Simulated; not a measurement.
## The substitutional impurity Br_N in AlN (P6_3mc) at charge +1

One charge state (+1) of a substitutional impurity in AlN (P6_3mc), run in a cell of 72 host atoms with 1 N taken out and 1 Br put in.

Main program and level: unnamed code; plane-wave PAW DFT, r2SCAN; relaxation and single points of a defect supercell at fixed charge in a uniform background.

### 1. Set-up

The cell holds 72 atoms: 36 Al, 35 N and 1 Br. Cell: a = 9.320 Å, b = 9.320 Å, c = 9.956 Å, α = 90.0°, β = 90.0°, γ = 120.0°. It derives from AlN (space group P6_3mc). Nearest the centre at fractional (0.556, 0.444, 0.440): Br35 at 0.00 Å, Al26 at 1.89 Å, Al58 at 1.89 Å, Al34 at 1.89 Å, Al33 at 1.90 Å, N28 at 3.07 Å, N32 at 3.07 Å, N60 at 3.07 Å. The cell carries charge +1.

Coordinates:

```xyz
72
Lattice="9.3196 0.0000 0.0000 -4.6598 8.0710 0.0000 0.0000 0.0000 9.9565" Properties=species:S:1:pos:R:3 pbc="T T T"
Al    1.5533    0.8968    2.4852
Al    0.0000    1.7936    4.9743
N     1.5533    0.8968    4.3848
N     0.0000    1.7936    1.8957
Al    1.5533    0.8968    7.4634
Al    0.0000    1.7936    9.9525
N     1.5533    0.8968    9.3631
N     0.0000    1.7936    6.8739
Al    0.0000    3.5871    2.4852
Al   -1.5533    4.4839    4.9743
N     0.0000    3.5871    4.3848
N    -1.5533    4.4839    1.8957
Al    0.0000    3.5871    7.4634
Al   -1.5533    4.4839    9.9525
N     0.0000    3.5871    9.3631
N    -1.5533    4.4839    6.8739
Al   -1.5533    6.2774    2.4852
Al   -3.1065    7.1742    4.9743
N    -1.5533    6.2774    4.3848
N    -3.1065    7.1742    1.8957
Al   -1.5533    6.2774    7.4634
Al   -3.1065    7.1742    9.9525
N    -1.5533    6.2774    9.3631
N    -3.1065    7.1742    6.8739
Al    4.6598    0.8968    2.4852
Al    3.1065    1.7936    4.9743
N     4.6598    0.8968    4.3848
N     3.1065    1.7936    1.8957
Al    4.6598    0.8968    7.4634
Al    3.1065    1.7936    9.9525
N     4.6598    0.8968    9.3631
N     3.1065    1.7936    6.8739
Al    3.1065    3.5871    2.4852
Al    1.5533    4.4839    4.9743
Br    3.1065    3.5871    4.3848
N     1.5533    4.4839    1.8957
Al    3.1065    3.5871    7.4634
Al    1.5533    4.4839    9.9525
N     3.1065    3.5871    9.3631
N     1.5533    4.4839    6.8739
Al    1.5533    6.2774    2.4852
Al    0.0000    7.1742    4.9743
N     1.5533    6.2774    4.3848
N     0.0000    7.1742    1.8957
Al    1.5533    6.2774    7.4634
Al    0.0000    7.1742    9.9525
N     1.5533    6.2774    9.3631
N     0.0000    7.1742    6.8739
Al    7.7663    0.8968    2.4852
Al    6.2130    1.7936    4.9743
N     7.7663    0.8968    4.3848
N     6.2130    1.7936    1.8957
Al    7.7663    0.8968    7.4634
Al    6.2130    1.7936    9.9525
N     7.7663    0.8968    9.3631
N     6.2130    1.7936    6.8739
Al    6.2130    3.5871    2.4852
Al    4.6598    4.4839    4.9743
N     6.2130    3.5871    4.3848
N     4.6598    4.4839    1.8957
Al    6.2130    3.5871    7.4634
Al    4.6598    4.4839    9.9525
N     6.2130    3.5871    9.3631
N     4.6598    4.4839    6.8739
Al    4.6598    6.2774    2.4852
Al    3.1065    7.1742    4.9743
N     4.6598    6.2774    4.3848
N     3.1065    7.1742    1.8957
Al    4.6598    6.2774    7.4634
Al    3.1065    7.1742    9.9525
N     4.6598    6.2774    9.3631
N     3.1065    7.1742    6.8739
```

Known beforehand: the electronic dielectric constant, (4.49, 4.49, 4.72), and the static one, (8.15, 8.15, 9.65), computed on the host (DFPT, PBEsol, on the r2SCAN cell), and a cell off the functional's own equilibrium shifts the ionic part.

The cell's shortest repeat is 9.3 Å.

The run is spin-polarised, with the moment locked to 1 μB.

### 2. Geometry, r2SCAN

Random displacements of about 0.05 Å break the site symmetry at the start, so that the relaxation can reach a distorted minimum if there is one. Forces are taken at one point at (¼, ¼, ¼). The cell holds 1 electron fewer than the neutral one, with a uniform background that keeps it neutral on the whole. The electron count is odd, so at least one spin is unpaired; this run locks the moment at 1 μB.

File qp1_M1.relax/input.yaml:

```yaml
crystal:
  lattice:
    - [3.10652185, 3.0e-08, 0.0]
    - [-1.55326095, 2.69032682, 0.0]
    - [0.0, 0.0, 4.97823886]
  atoms:
    - { symbol: Al, position: [0.66666667, 0.33333333, 0.49920333] }
    - { symbol: Al, position: [0.33333333, 0.66666667, 0.99920333] }
    - { symbol: "N", position: [0.66666667, 0.33333333, 0.88079667] }
    - { symbol: "N", position: [0.33333333, 0.66666667, 0.38079667] }
  supercell: [3, 3, 2]
  defects: [{ substitution: { at: 34, symbol: Br } }]
total_charge: 1
basis:
  ecutwfc: 500
  xc_grid: 2
hamiltonian:
  xc: r2scan
  pseudopotentials: { kind: paw, paw: { folder: soft_1 } }
kpoints:
  mp_grid: { grid: [1, 1, 1], shift: [0.25, 0.25, 0.25] }
magnetization:
  spin_polarized: true
  initial_magnetization: 1
  spin_locking: { lock_magnetization: hard }
scf:
  occupations: { method: fixed }
  max_iter: 80
output:
  forces: true
  charged_corrections: { epsilon: [4.49, 4.49, 4.72], static_epsilon: [8.15, 8.15, 9.65] }
relax:
  f_tol: 0.02
  max_steps: 80
  random_displacement: { amplitude: 0.05, seed: 6617 }
checkpoint:
  write: "../qp1_M1.relax.run"
  compress: false
  write_wavefunctions: true
  write_every: 100000
```

The run is started by

```
dft run input.yaml --threads 4 --pin off --max-ram 7536MiB --backend cpu --events-out ev --progress --plain --runs-dir out
```

Numbers of over 12 decimals in the logs are rounded to 6 here.

Log:

```text
[... repeated set-up lines and file paths are left out, and long positions are rounded to six places ...]
Warning: This run holds its total moment fixed (magnetization.spin_locking.lock_magnetization: hard) and mixes its density by anderson or broyden (scf.mixing.algorithm, typed or taken by auto). [...]
Engine: dft, aarch64-unknown-linux-gnu
Pseudopotentials: kind: paw
Pseudopotential: Al, paw, valence charge 3, recommended cutoff 500 eV (meta_gga), soft_1/Al.paw
Pseudopotential: N, paw, valence charge 5, recommended cutoff 500 eV (meta_gga), soft_1/N.paw
Pseudopotential: Br, paw, valence charge 7, recommended cutoff 500 eV (meta_gga), soft_1/Br.paw
Functional definition: r2SCAN
  parameter k0 = 0.174
  parameter k1 = 0.065
  parameter a1 = 4.9479
  exchange = r2scan_x(k0 = k0, k1 = k1, a1 = a1)
  correlation = r2scan_c
Crystal: 72 atoms, lattice volume = 748.907 Å³
Basis set: ecut = 500 eV, 18913 PW (Γ), exchange–correlation on 144×144×150 points (8 copies of the dense FFT grid, shifted against one another)
Bands: 217, of which v1, the nominal top of the filled ones, is band 145 counted from 1 (144 counted from 0)
Symmetry: 1 space group operations
k-points: 1
Non-local potential: Al, projectors of the file, l = 0: 2, l = 1: 2, l = 2: 1
Non-local potential: N, projectors of the file, l = 0: 2, l = 1: 2, l = 2: 1
Non-local potential: Br, projectors of the file, l = 0: 2, l = 1: 2, l = 2: 2
PAW form: soft (Blöchl's): semilocal exchange-correlation on the pseudo side does not see the compensation charge
PAW frozen core: Al, regenerated for the run's functional (the file was generated under x = pbe(κ = 0.804, μ = 0.219515), c = pbe(β = 0.066725))
PAW frozen core: N, regenerated for the run's functional (the file was generated under x = pbe(κ = 0.804, μ = 0.219515), c = pbe(β = 0.066725))
PAW frozen core: Br, regenerated for the run's functional (the file was generated under x = pbe(κ = 0.804, μ = 0.219515), c = pbe(β = 0.066725))
PAW one-centre angular grid: Al, 302 points (default); XC on 160 Gauss nodes
PAW one-centre angular grid: N, 302 points (default); XC on 160 Gauss nodes
PAW one-centre angular grid: Br, 302 points (default); XC on 160 Gauss nodes
Initial density: superposition of atomic densities (chi_scale 0.1, normalization cell, long waves kept (reshape's long-wave potential 0.02 eV rms))
Starting moments: Σ|m| = 1 μB on 72 of 72 sites
Initial wavefunctions: pseudopotential atomic-orbital guess
Functional: x = r2scan, c = r2scan; τ floored in thin density (d = 2e-4 eV/Å³)
SCF iter   1: F=—  HF=-35863.461805 eV  |F-HF|=—  |Δ(HF+E_count)|=         —  Δρ=6.98e-2 (↑6.97e-2 ↓6.98e-2)  dr2=1.90e2  dr2_τ=5.02e0  dr2_m=3.55e-3  M=1.000 μB ∫|m|=1.001 μB  β_m=1.20  ethr=3.10e-3  ⟨swp⟩=4.0  Hψ=1490  notcnv=0  defer=134
preconditioner: auto → Resta (q_TF=auto, 2.328 Å⁻¹)  ε∞=3.3  [insulator: Δε(μ)=0.198 eV  Ē_g=15.226 eV  n_scr=156 (ndim 8)  ℏωp=23.0 eV  f_vac=0.000  ε∞_Penn≈3.3]
spin=Collinear: Resta preconditioning applied to the charge; magnetization (m = ρ↑ − ρ↓) channel mixes plain (no charge-response kernel on spin).
SCF iter   2: F=—  HF=-35825.745285 eV  |F-HF|=—  |Δ(HF+E_count)|=    3.77e1  Δρ=3.53e-2 (↑3.49e-2 ↓3.53e-2)  dr2=4.71e1  dr2_τ=4.32e-1  dr2_m=4.01e-2  M=1.000 μB ∫|m|=1.090 μB  β_m=1.20  ethr=3.10e-3  ⟨swp⟩=3.0  Hψ=757  notcnv=0  defer=140  κ⁻¹=1.0e0(r=1)
SCF iter   3: F=—  HF=-35820.947161 eV  |F-HF|=—  |Δ(HF+E_count)|=    4.80e0  Δρ=1.81e-2 (↑1.79e-2 ↓1.81e-2)  dr2=6.29e0  dr2_τ=6.20e-2  dr2_m=1.55e-2  M=1.000 μB ∫|m|=1.218 μB  β_m=1.20  ethr=3.10e-3  ⟨swp⟩=3.5  Hψ=758  notcnv=0  defer=138  κ⁻¹=5.7e-2(r=2)
SCF iter   4: F=—  HF=-35821.568363 eV  |F-HF|=—  |Δ(HF+E_count)|=   6.21e-1  Δρ=1.20e-2 (↑1.20e-2 ↓1.19e-2)  dr2=2.17e0  dr2_τ=3.16e-2  dr2_m=3.24e-3  M=1.000 μB ∫|m|=1.117 μB  β_m=1.20  ethr=2.18e-3  ⟨swp⟩=2.0  Hψ=455  notcnv=0  defer=141  κ⁻¹=6.1e-3(r=3)
SCF iter   5: F=—  HF=-35821.724937 eV  |F-HF|=—  |Δ(HF+E_count)|=   1.57e-1  Δρ=1.90e-3 (↑1.90e-3 ↓1.75e-3)  dr2=5.94e-2  dr2_τ=9.82e-4  dr2_m=5.32e-3  M=1.000 μB ∫|m|=1.105 μB  β_m=1.20  ethr=7.51e-4  ⟨swp⟩=2.5  Hψ=520  notcnv=0  defer=141  κ⁻¹=6.5e-4(r=4)
SCF iter   6: F=—  HF=-35821.748786 eV  |F-HF|=—  |Δ(HF+E_count)|=   2.38e-2  Δρ=1.55e-3 (↑1.55e-3 ↓1.06e-3)  dr2=4.64e-2  dr2_τ=3.39e-4  dr2_m=1.00e-3  M=1.000 μB ∫|m|=1.106 μB  β_m=1.20  ethr=2.06e-5  ⟨swp⟩=3.0  Hψ=595  notcnv=0  defer=141  κ⁻¹=8.0e-5(r=5)
SCF iter   7: F=—  HF=-35821.752868 eV  |F-HF|=—  |Δ(HF+E_count)|=   4.08e-3  Δρ=1.55e-3 (↑1.55e-3 ↓9.51e-4)  dr2=5.19e-2  dr2_τ=2.27e-4  dr2_m=1.09e-3  M=1.000 μB ∫|m|=1.110 μB  β_m=1.20  ethr=1.61e-5  ⟨swp⟩=3.0  Hψ=595  notcnv=0  defer=141  κ⁻¹=8.3e-6(r=6)
SCF iter   8: F=—  HF=-35821.748556 eV  |F-HF|=—  |Δ(HF+E_count)|=   4.31e-3  Δρ=1.50e-3 (↑1.50e-3 ↓1.00e-3)  dr2=4.51e-2  dr2_τ=2.70e-4  dr2_m=1.03e-3  M=1.000 μB ∫|m|=1.111 μB  β_m=1.20  ethr=1.61e-5  ⟨swp⟩=3.0  Hψ=595  notcnv=0  defer=141  κ⁻¹=1.2e-6(r=7)
SCF iter   9: F=—  HF=-35821.730278 eV  |F-HF|=—  |Δ(HF+E_count)|=   1.83e-2  Δρ=1.80e-3 (↑1.80e-3 ↓8.67e-4)  dr2=5.40e-2  dr2_τ=2.92e-4  dr2_m=3.83e-3  M=1.000 μB ∫|m|=1.122 μB  β_m=1.20  ethr=1.56e-5  ⟨swp⟩=4.5  Hψ=817  notcnv=0  defer=141  κ⁻¹=8.5e-7(r=8)
SCF iter  10: F=—  HF=-35821.730377 eV  |F-HF|=—  |Δ(HF+E_count)|=   9.92e-5  Δρ=1.80e-3 (↑1.80e-3 ↓8.67e-4)  dr2=5.42e-2  dr2_τ=2.91e-4  dr2_m=3.81e-3  M=1.000 μB ∫|m|=1.122 μB  β_m=1.20  ethr=1.56e-5  ⟨swp⟩=1.0  Hψ=298  notcnv=0  defer=141  κ⁻¹=4.3e-8(r=8)
SCF iter  11: F=—  HF=-35821.753507 eV  |F-HF|=—  |Δ(HF+E_count)|=   2.31e-2  Δρ=9.69e-4 (↑9.69e-4 ↓7.47e-4)  dr2=1.87e-2  dr2_τ=1.85e-4  dr2_m=5.70e-4  M=1.000 μB ∫|m|=1.111 μB  β_m=1.20  ethr=1.56e-5  ⟨swp⟩=5.0  Hψ=1001  notcnv=0  defer=141  κ⁻¹=3.0e-7(r=8)
SCF iter  12: F=—  HF=-35821.751906 eV  |F-HF|=—  |Δ(HF+E_count)|=   1.60e-3  Δρ=4.42e-4 (↑4.42e-4 ↓3.13e-4)  dr2=2.49e-3  dr2_τ=3.94e-5  dr2_m=3.94e-4  M=1.000 μB ∫|m|=1.117 μB  β_m=1.20  ethr=6.48e-6  ⟨swp⟩=4.0  Hψ=889  notcnv=0  defer=141  κ⁻¹=3.1e-7(r=8)
SCF iter  13: F=—  HF=-35821.753297 eV  |F-HF|=—  |Δ(HF+E_count)|=   1.39e-3  Δρ=3.86e-4 (↑3.86e-4 ↓1.24e-4)  dr2=1.78e-3  dr2_τ=1.21e-5  dr2_m=2.83e-4  M=1.000 μB ∫|m|=1.110 μB  β_m=1.20  ethr=8.61e-7  ⟨swp⟩=3.0  Hψ=887  notcnv=0  defer=141  κ⁻¹=1.0e-5(r=8)
SCF iter  14: F=—  HF=-35821.753087 eV  |F-HF|=—  |Δ(HF+E_count)|=   2.10e-4  Δρ=5.42e-4 (↑5.42e-4 ↓6.35e-5)  dr2=3.15e-3  dr2_τ=1.85e-5  dr2_m=5.04e-4  M=1.000 μB ∫|m|=1.105 μB  β_m=1.20  ethr=6.18e-7  ⟨swp⟩=3.0  Hψ=916  notcnv=0  defer=141  κ⁻¹=8.7e-6(r=8)
[...]
relax step  10: F+E_penalty+E_count = -35835.97085502 eV  Δ(F+E_penalty+E_count) = -6.518e-4 eV  max|allowed force component| = 3.912e-2 eV/Å  Δτ_max = 0.0055 Å  (9 SCF iters, accepted)
relax step  11: F+E_penalty+E_count = -35835.97129210 eV  Δ(F+E_penalty+E_count) = -4.371e-4 eV  max|allowed force component| = 3.997e-2 eV/Å  Δτ_max = 0.0040 Å  (9 SCF iters, accepted)
relax step  12: F+E_penalty+E_count = -35835.97226565 eV  Δ(F+E_penalty+E_count) = -9.735e-4 eV  max|allowed force component| = 4.964e-2 eV/Å  Δτ_max = 0.0138 Å  (9 SCF iters, dr2 threshold 1.60e-6 eV, accepted)
relax step  13: F+E_penalty+E_count = -35835.97309565 eV  Δ(F+E_penalty+E_count) = -8.300e-4 eV  max|allowed force component| = 3.999e-2 eV/Å  Δτ_max = 0.0210 Å  (9 SCF iters, dr2 threshold 2.46e-6 eV, accepted)
relax step  14: F+E_penalty+E_count = -35835.97335460 eV  Δ(F+E_penalty+E_count) = -2.589e-4 eV  max|allowed force component| = 1.578e-2 eV/Å  Δτ_max = 0.0050 Å  (7 SCF iters, dr2 threshold 1.04e-6 eV, accepted)
iter 1 solved again at ethr=3.15e-11 eV; its pass at ethr=3.10e-3 eV (dr2=9.10e-8 eV) is discarded
SCF iter   1: F=—  HF=-35835.973355 eV  |F-HF|=—  |Δ(HF+E_count)|=         —  Δρ=2.12e-6 (↑2.12e-6 ↓1.92e-6)  dr2=9.11e-8  dr2_τ=7.84e-10  dr2_m=1.84e-9  M=1.000 μB ∫|m|=1.096 μB  β_m=1.20  ethr=3.15e-11  ⟨swp⟩=1.0  Hψ=1000  notcnv=0  defer=128
SCF iter   2: F=-35835.973355 eV  HF=-35835.973355 eV  |F-HF|=1.71e-8  |Δ(HF+E_count)|=   1.91e-8  Δρ=1.48e-6 (↑1.48e-6 ↓1.40e-6)  dr2=5.19e-8  dr2_τ=3.67e-10  dr2_m=2.36e-10  M=1.000 μB ∫|m|=1.096 μB  ethr=3.15e-11  ⟨swp⟩=1.5  Hψ=1040  notcnv=0
SCF 15 converged in 2 iterations: F = -35835.973355 eV  dr2 = 5.19e-8
relax step  15: F+E_penalty+E_count = -35835.97335462 eV  Δ(F+E_penalty+E_count) = -2.052e-8 eV  max|allowed force component| = 1.577e-2 eV/Å  Δτ_max = 0.0000 Å  (2 SCF iters, accepted)
NSCF: frozen V_eff on 1 k-points
the band table was solved once a step of the walk had ended and its energy, with any forces and stress, was formed, with the checks that follow a solve (2387 applications of the Hamiltonian). They found nothing against the state; [...]
iter 1 solved again at ethr=1.80e-11 eV; its pass at ethr=3.10e-3 eV (dr2=5.19e-8 eV) is discarded
SCF iter   1: F=—  HF=-35835.973355 eV  |F-HF|=—  |Δ(HF+E_count)|=         —  Δρ=1.48e-6 (↑1.48e-6 ↓1.40e-6)  dr2=5.19e-8  dr2_τ=3.67e-10  dr2_m=2.36e-10  M=1.000 μB ∫|m|=1.096 μB  β_m=1.20  ethr=1.80e-11  ⟨swp⟩=1.0  Hψ=1208  notcnv=0
SCF iter   2: F=-35835.973355 eV  HF=-35835.973355 eV  |F-HF|=1.24e-8  |Δ(HF+E_count)|=   1.13e-8  Δρ=1.12e-6 (↑1.12e-6 ↓1.07e-6)  dr2=3.22e-8  dr2_τ=1.98e-10  dr2_m=4.25e-11  M=1.000 μB ∫|m|=1.096 μB  ethr=1.80e-11  ⟨swp⟩=2.5  Hψ=840  notcnv=0
SCF 16 converged in 2 iterations: F = -35835.973355 eV  dr2 = 3.22e-8
NSCF: frozen V_eff on 1 k-points
the band table was solved once a step of the walk had ended and its energy, with any forces and stress, was formed, with the checks that follow a solve (1544 applications of the Hamiltonian). They found nothing against the state; [...]
SCF converged after 2 iterations
Stability not checked: this state was not tested for a lower state beside it, because the mixer in use, unlike msr1, does not test its closes by its own steps (another_mixer; see scf.mixing.algorithm and scf.lower_state_search)
Magnetization: 1.0000 μB (145.0000 up, 144.0000 down)
Absolute magnetization: 1.1001 μB (∫|ρ↑−ρ↓|, with the PAW one-centre terms)
Spin contamination: 0.0036 ħ² per cell (⟨S²⟩ above its minimum at these occupations)
Per-site moments (μB) at R_I (Å): [(0.000672621, 0.776227), (0.00305059, 0.779599), (0.014139, 0.762344), [... 69 left out ...]
Free energy (F): -35835.973355 eV
Harris-Foulkes:  -35835.973355 eV  (|F-HF|=1.24e-8)
Internal energy: -35835.973355 eV  (E = F + TS)
E sigma→0 (E₀):  -35835.973355 eV
Fermi energy:    11.507847 (↑ 11.507847, ↓ 6.919895) eV
--- Per-component energies (eV) ---
  E_band       = 458.936670
  E_kinetic    = 5692.818494
  E_local      = -7480.256098  (includes V_loc(G=0)·N_el)
  E_nonlocal   = 1590.357710
  E_hartree    = 2789.270997
  E_xc         = -3591.151577
  E_vxc        = -4278.915943  (∫ρ·V_xc dr)
  E_paw        = -23987.199694  (= ΣΔE_a)
  E_vpaw       = -870.372019  (= ΣTr[D̂ρ^β])
  E_aug_tail   = 0.000290  (compensation charges beyond the density's cutoff)
  E_vtau       = 226.762090  (kinetic-family band-sum trace: ∫τ·v_τ [+ j·A + Jᵃ·Aᵃ] dr)
  E_ewald      = -10846.456623
  E_core_change = -3.356853  (= ΣΔE_core)
  E_smearing   = -0.000000  (= −TS)
  E_closure    = -0.000000  (closes the sum)
  E_deformation_potential = 17.464374  (in the stress; not in F)
  Σ components = -35835.973355   (vs F -35835.973355, Δ=0.00e0)
--- Forces (eV/Å), atoms counted from 1 ---
  atom   1  Al    -0.00444076     0.00711257    -0.01111942
  atom   2  Al     0.00818510     0.00878020    -0.00058897
  [... 23 atoms left out ...]
  atom  26  Al    -0.00545885     0.01449932    -0.00381471
  [... 1 atom left out ...]
  atom  28  N      0.00016692    -0.00673443     0.00116348
  [... 3 atoms left out ...]
  atom  32  N      0.00414807     0.00292788     0.00123373
  atom  33  Al    -0.01296546     0.00225812     0.00335440
  atom  34  Al     0.00157427    -0.00975452     0.00177764
  atom  35  Br    -0.01336400    -0.00557647    -0.00362566
  [... 4 atoms left out ...]
  atom  40  N      0.00497277     0.00541722     0.00427601
  [... 17 atoms left out ...]
  atom  58  Al     0.00580256     0.01577531     0.00867378
  [... 1 atom left out ...]
  atom  60  N      0.00692589     0.00350155    -0.00340145
  [... 3 atoms left out ...]
  atom  64  N     -0.01179688    -0.00571422    -0.00277177
  [... 8 atoms left out ...]
  max |Σ_I F_I| component: 3.06e-2 eV/Å
--- Charged-cell corrections in eV (Makov–Payne, q = +1.000 e, ε = [8.150, 8.150, 9.650]) ---
  F (periodic)     = -35835.973355  (uncorrected; the corrections below are reported, never added to it)
  E_corr1          = +0.262777  (monopole, q²α_M/2ε̄L, of the cell on which ε is isotropic)
  F Makov-Payne    = -35835.710577  (F + E_corr1; no measured alignment; for a localised charge, not one spread in a band: unchecked)
  no potential alignment in this run, which stands beside a crystal: run the host's input off dft write-host-input, and read the two finished runs by dft place-levels (neither reads a slab, a wire or a sheet, whose cell leaves a vacuum)
--- Band table (eV) ---
  k-point 0 ↑: bands = ["-9.9100", "-8.5614", "-8.3308", "-8.2295", [... 209 left out ...] "18.0214", "18.0723", "18.1292", "18.2665"]
  k-point 0 ↓: bands = ["-9.8135", "-8.5499", "-8.3104", "-8.2181", [... 209 left out ...] "18.0567", "18.0991", "18.1708", "18.2881"]
--- Relaxed structure (15 steps of the walk, 14 accepted, 0 SCFs on fresh bases) ---
  F+E_penalty+E_count = -35835.97335462 eV   max|allowed force component| = 1.577e-2 eV/Å
  atoms:
    - { symbol: Al, position: [0.223866, 0.112150, 0.248154] }
    - { symbol: Al, position: [0.115381, 0.224536, 0.502771] }
    [... 23 atoms left out ...]
    - { symbol: Al, position: [0.422810, 0.198853, 0.522846] }
    [... 1 atom left out ...]
    - { symbol: N, position: [0.441848, 0.216293, 0.179209] }
    [... 3 atoms left out ...]
    - { symbol: N, position: [0.439887, 0.211158, 0.709402] }
    - { symbol: Al, position: [0.558913, 0.446228, 0.167410] }
    - { symbol: Al, position: [0.422930, 0.557937, 0.522771] }
    - { symbol: Br, position: [0.567863, 0.451171, 0.406032] }
    [... 4 atoms left out ...]
    - { symbol: N, position: [0.440698, 0.561644, 0.709030] }
    [... 17 atoms left out ...]
    - { symbol: Al, position: [0.821353, 0.577788, 0.515622] }
    [... 1 atom left out ...]
    - { symbol: N, position: [0.789888, 0.561470, 0.175696] }
    [... 3 atoms left out ...]
    - { symbol: N, position: [0.775780, 0.554372, 0.697090] }
    [... 8 atoms left out ...]
```

Wall time 6.9 min (4 threads of Arm Neoverse V2, shared host); peak memory 2.7 GiB.

Relaxation path:

```tsv
step	energy less that of the first step (eV)	largest force component (eV/Å)
1	0.0000	17.0125
2	-9.1837	6.6656
3	-12.0456	4.8537
4	-13.7772	1.6868
5	-14.0569	0.8655
6	-14.1917	0.3424
7	-14.2107	0.1288
8	-14.2090	0.1714
9	-14.2152	0.0311
10	-14.2159	0.0391
11	-14.2163	0.0400
12	-14.2173	0.0496
13	-14.2181	0.0400
14	-14.2184	0.0158
15	-14.2184	0.0158
```

Relaxation step 8 was tried and not accepted.

The atoms that moved most (Å, from the sites as typed, ahead of the random displacement, the mean shift of all atoms taken out):

```tsv
atom	dx	dy	dz	length
Al33	0.027	0.015	-0.823	0.824
Al58	0.307	0.180	0.154	0.388
Br35	0.088	0.055	-0.347	0.362
Al34	-0.207	0.020	0.226	0.307
Al26	-0.089	-0.188	0.226	0.307
N32	0.013	-0.088	0.184	0.205
N40	-0.059	0.050	0.180	0.196
N60	0.090	0.049	-0.152	0.183
```

The largest force component ends at 0.0158 eV/Å, within the tolerance of 0.02 eV/Å. The energy fell by 14.22 eV, counted from the randomly displaced start.

Neighbours of Br35 at the end:

```tsv
atom	distance (Å)
Al58	2.319
Al34	2.347
Al26	2.352
Al33	2.377
N60	2.910
N36	2.943
N28	2.950
N59	3.069
N67	3.070
N43	3.101
N27	3.102
```

(Continued in part 2 of 2.)

[Logs are printed without paths, hosts, clocks, repeated set-up lines and the standing remarks that a program may print on its own settings, such as how far it seeks lower states.]

[Hosts, paths, dates, database ids (printed as entryN), source tags and the programs' standing remarks are cut or masked in the printed files.]

[A defect's name tells the site on which it was built; relaxed atoms can leave that site.]

[For some hosts the program warned that the k-mesh of the response run may be too coarse for force constants and the static dielectric constant; such warnings are not shown here.]
